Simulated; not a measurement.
## The energy per atom of Pb (fcc)

A reference phase for chemical potentials: Pb (fcc).

Main program and level: unnamed code; plane-wave PAW DFT, PBEsol; relaxation of a reference phase for chemical potentials; PAW set soft_1.

**1. The starting structure**

It takes space group Fm-3m (No. 225, cubic). Conventional cell: a = 4.950 Å, b = 4.950 Å, c = 4.950 Å, α = 90.00°, β = 90.00°, γ = 90.00°. Nearest to Pb lie 12 Pb at 3.50 Å.

**2. Reference phase**

Cell and atoms are relaxed together, until forces and stress fall under their thresholds.

File pbesol/input.yaml:

```yaml
crystal:
  lattice:
    - [0.0, 2.47525, 2.47525]
    - [2.47525, 0.0, 2.47525]
    - [2.47525, 2.47525, 0.0]
  atoms:
    - { symbol: Pb, position: [0.0, 0.0, 0.0] }
basis:
  ecutwfc: 420
  xc_grid: 2
hamiltonian:
  xc: pbesol
  pseudopotentials: { kind: paw, paw: { folder: soft_1 }, xc_functional: pbe }
kpoints:
  mp_grid: { grid: [13, 13, 13] }
scf:
  occupations: { method: fermi_dirac, width: 0.05 }
  max_iter: 150
output:
  forces: true
  stress: true
relax:
  f_tol: 0.01
  max_steps: 60
  cell: {}
checkpoint:
  write: "../pbesol.run"
  compress: false
  write_wavefunctions: false
  write_every: 100000
```

Run with:

```
$ dft run input.yaml --threads 2 --pin off --max-ram 7536MiB --backend cpu --events-out ev --progress --plain --runs-dir out
```

Numbers of over 12 decimals in the logs are rounded to 6 here.

The log of the run:

```text
[... repeated set-up lines and file paths are left out, and long positions are rounded to six places ...]
Engine: dft, aarch64-unknown-linux-gnu
Pseudopotentials: kind: paw
Pseudopotential: Pb, paw, valence charge 14, recommended cutoff 420 eV (normal), soft_1/Pb.paw
Functional definition: PBEsol
  exchange = pbesol_x
  correlation = pbesol_c
Crystal: 1 atoms, lattice volume = 30.331 Å³
Basis set: ecut = 420 eV, 609 PW (Γ), exchange–correlation on 48×48×48 points (8 copies of the dense FFT grid, shifted against one another)
Bands: 11, of which v1, the nominal top of the filled ones, is band 7 counted from 1 (6 counted from 0)
Symmetry: 48 space group operations
Space group: Fm-3m (ITA 225), of the structure as read, at distance tolerance 3.1e-5 Å
k-points: 84 of 2197
Non-local potential: Pb, projectors of the file, l = 0: 2, l = 1: 2, l = 2: 2, l = 3: 1
PAW form: soft (Blöchl's): semilocal exchange-correlation on the pseudo side does not see the compensation charge
PAW frozen core: Pb, regenerated for the run's functional, and the local potential with it (the file was generated under x = pbe(κ = 0.804, μ = 0.219515), c = pbe(β = 0.066725))
PAW one-centre angular grid: Pb, 590 points (default); XC on 64 Gauss nodes
Initial density: superposition of atomic densities (chi_scale 0.1, normalization cell)
Initial wavefunctions: pseudopotential atomic-orbital guess
Functional: x = pbesol(κ = 0.804, μ = 0.123457), c = pbesol(β = 0.046)
SCF iter   1: F=—  HF=-11757.181770 eV  |F-HF|=—  |Δ(HF+E_count)|=         —  Δρ=8.92e-3  dr2=3.76e-2  ethr=3.10e-3  ⟨swp⟩=6.1  Hψ=6384  notcnv=0
preconditioner: auto → none  [metal: Δε(μ)=0.079 eV  Ē_g=19.633 eV  σ=0.050 eV  W_gap=0.37  n_scr=8 (ndim 8)  ℏωp=25.2 eV  f_vac=0.000  D(μ)=0.61/eV (n_scr^D=0)  sad-step TF]
SCF iter   2: F=—  HF=-11757.169896 eV  |F-HF|=—  |Δ(HF+E_count)|=   1.19e-2  Δρ=5.42e-3  dr2=1.40e-2  ethr=2.68e-4  ⟨swp⟩=2.1  Hψ=1923  notcnv=0  defer=14
SCF iter   3: F=—  HF=-11757.164723 eV  |F-HF|=—  |Δ(HF+E_count)|=   5.17e-3  Δρ=7.62e-4  dr2=1.01e-4  ethr=1.00e-4  ⟨swp⟩=2.2  Hψ=1735  notcnv=0  defer=14
SCF iter   4: F=—  HF=-11757.164697 eV  |F-HF|=—  |Δ(HF+E_count)|=   2.57e-5  Δρ=1.21e-4  dr2=7.05e-6  ethr=7.23e-7  ⟨swp⟩=2.0  Hψ=1657  notcnv=0  defer=14
SCF iter   5: F=—  HF=-11757.164695 eV  |F-HF|=—  |Δ(HF+E_count)|=   1.71e-6  Δρ=1.99e-5  dr2=8.01e-8  ethr=7.14e-10  ⟨swp⟩=3.7  Hψ=3970  notcnv=0
SCF iter   6: F=-11757.164695 eV  HF=-11757.164696 eV  |F-HF|=4.93e-9  |Δ(HF+E_count)|=   2.07e-8  Δρ=3.90e-6  dr2=4.23e-9  ethr=5.72e-10  ⟨swp⟩=2.0  Hψ=3277  notcnv=0
SCF 1 converged in 6 iterations: F = -11757.164695 eV  dr2 = 4.23e-9
  greatest PAW one-centre occupation: 0.978 electrons in one spin orbital (limit 2), on the Pb atom at site 0 (counted from 0), in its partial waves of l = 2
relax step   1: F+E_penalty+E_count = -11757.16469550 eV  Δ(F+E_penalty+E_count) = +0.000e0 eV  max|allowed force component| = 0.000e0 eV/Å  Δτ_max = 0.0000 Å  P = -0.472 GPa  Ω = 30.331 Å³  (6 SCF iters, dr2 threshold 1.00e-7 eV, accepted)
[... the SCF cycles and remarks between the steps are left out from here to the last step ...]
relax step   2: F+E_penalty+E_count = -11757.16521509 eV  Δ(F+E_penalty+E_count) = -5.196e-4 eV  max|allowed force component| = 0.000e0 eV/Å  Δτ_max = 0.0000 Å  P = +0.020 GPa  Ω = 30.006 Å³  energy of the carried Pulay correction = +5.493e-5 eV  (3 SCF iters, dr2 threshold 1.00e-7 eV, accepted)
Initial wavefunctions: pseudopotential atomic-orbital guess (no wavefunctions were taken with the density)
iter 1 solved again at ethr=1.39e-7 eV; its pass at ethr=3.10e-3 eV (dr2=1.95e-5 eV) is discarded
SCF iter   1: F=—  HF=-11757.165157 eV  |F-HF|=—  |Δ(HF+E_count)|=         —  Δρ=3.81e-5  dr2=1.51e-7  ethr=1.39e-7  ⟨swp⟩=3.3  Hψ=9421  notcnv=0
SCF iter   2: F=—  HF=-11757.165159 eV  |F-HF|=—  |Δ(HF+E_count)|=   2.81e-6  Δρ=1.82e-5  dr2=3.51e-8  ethr=1.08e-9  ⟨swp⟩=1.5  Hψ=1033  notcnv=0
SCF iter   3: F=—  HF=-11757.165159 eV  |F-HF|=—  |Δ(HF+E_count)|=   1.65e-8  Δρ=2.60e-6  dr2=1.48e-9  ethr=2.51e-10  ⟨swp⟩=1.7  Hψ=1010  notcnv=0
SCF iter   4: F=—  HF=-11757.165159 eV  |F-HF|=—  |Δ(HF+E_count)|=  5.42e-10  Δρ=2.61e-7  dr2=1.99e-11  ethr=1.06e-11  ⟨swp⟩=2.0  Hψ=1438  notcnv=0
SCF iter   5: F=-11757.165159 eV  HF=-11757.165159 eV  |F-HF|=3.64e-12  |Δ(HF+E_count)|=    0.00e0  Δρ=3.57e-8  dr2=3.25e-13  ethr=1.00e-12  ⟨swp⟩=5.4  Hψ=3580  notcnv=0
SCF 3 converged in 5 iterations: F = -11757.165159 eV  dr2 = 3.25e-13
relax step   3: F+E_penalty+E_count = -11757.16515938 eV  Δ(F+E_penalty+E_count) = +5.570e-5 eV  max|allowed force component| = 0.000e0 eV/Å  Δτ_max = 0.0000 Å  P = +0.019 GPa  Ω = 30.006 Å³  stress off target by 1.91e-2 GPa  SCF on the basis re-selected at this cell (its energy is not comparable with the rows above)  (5 SCF iters)
basis re-selected at this cell: Δ(F+E_penalty+E_count) = +5.570e-5 eV, ΔP = -0.001 GPa vs the last step (what re-selecting the basis moved, of the pressure what is left beyond the Pulay correction that the steps carried, after the strain that the cell walked [...]
SCF converged after 5 iterations
Free energy (F): -11757.165159 eV
Harris-Foulkes:  -11757.165159 eV  (|F-HF|=3.64e-12)
Internal energy: -11757.160214 eV  (E = F + TS)
E sigma→0 (E₀):  -11757.162687 eV
Entropy (-TS):   -0.004945 eV (-4.945 meV/atom)
Fermi energy:    11.216665 eV
--- Per-component energies (eV) ---
  E_band       = -33.614208
  E_kinetic    = 293.542910
  E_local      = -972.605959  (includes V_loc(G=0)·N_el)
  E_nonlocal   = 307.265672
  E_hartree    = 373.481841
  E_xc         = -204.360925
  E_vxc        = -138.343205  (∫ρ·V_xc dr)
  E_paw        = -10242.903630  (= ΣΔE_a)
  E_vpaw       = -270.437321  (= ΣTr[D̂ρ^β])
  E_aug_tail   = -0.000007  (compensation charges beyond the density's cutoff)
  E_ewald      = -1311.642286
  E_core_change = 0.062170  (= ΣΔE_core)
  E_smearing   = -0.004945  (= −TS)
  E_closure    = -0.000000  (closes the sum)
  Σ components = -11757.165159   (vs F -11757.165159, Δ=0.00e0)
--- Forces (eV/Å), atoms counted from 1 ---
  atom   1  Pb     0.00000000     0.00000000    -0.00000000
  max |Σ_I F_I| component: 2.98e-32 eV/Å
--- Stress (GPa, compression-positive) ---
        0.019101       0.000000       0.000000
        0.000000       0.019101       0.000000
        0.000000      -0.000000       0.019101
  P = ⅓ Tr σ = 0.0191 GPa (0.191 kbar)
--- Relaxed structure (2 steps of the walk, 2 accepted, 1 SCFs on fresh bases) ---
  F+E_penalty+E_count = -11757.16515938 eV   max|allowed force component| = 0.000e0 eV/Å   (the final SCF, on the basis selected at the relaxed cell)
  cell:  # Å, volume = 30.0059 Å³
    - [0, 2.466373, 2.466373]
    - [2.466373, 0, 2.466373]
    - [2.466373, 2.466373, 0]
  atoms:
    - { symbol: Pb, position: [0.0, 0.0, 0.0] }
```

Run time: 3.4 s. Hardware: 2 threads of Arm Neoverse V2, shared host; peak memory 0.29 GiB.

Relaxation path:

```csv
step,energy less that of the first step (eV),largest force component (eV/Å),pressure (GPa),volume (Å³)
1,0.0000,0.0000,-0.47,30.33
2,-0.0005,0.0000,0.02,30.01
3*,-0.0005,0.0000,0.02,30.01
```

Relaxation steps marked * repeat the geometry before them on a plane-wave basis chosen anew for their cell, so energy and pressure can jump there.

```csv
"conventional cell, symmetrised",before,after,change
a (Å),4.950,4.933,-0.4 %
b (Å),4.950,4.933,-0.4 %
c (Å),4.950,4.933,-0.4 %
volume (Å³/atom),30.33,30.01,-1.1 %
```

Final coordinates:

```xyz
1
Lattice="0.0000 2.4664 2.4664 2.4664 0.0000 2.4664 2.4664 2.4664 0.0000" Properties=species:S:1:pos:R:3 pbc="T T T"
Pb    0.0000    0.0000    0.0000
```

This step gave:

| Property | Result |
| --- | --- |
| energy per atom on the program's zero | -11757.1627 eV |

The relaxation ends with a pressure of 0.02 GPa.

**3. What came out**

| Property | Result |
| --- | --- |
| volume per atom, start and end | 30.33 and 30.01 Å³ |
| cell vectors at the end, lengths | 3.488, 3.488, 3.488 Å |

What this shows: The cell shrank by 1.1 % in volume. The energy per atom is on the program's own zero and has a meaning only in differences between runs alike.

[Logs are printed without paths, hosts, clocks, repeated set-up lines and the standing remarks that a program may print on its own settings, such as how far it seeks lower states.]

[Elemental Th, Pa, Ac and Ra were run at their measured lattice, without relaxation.]

[Hosts, paths, dates, database ids (printed as entryN), source tags and the programs' standing remarks are cut or masked in the printed files.]
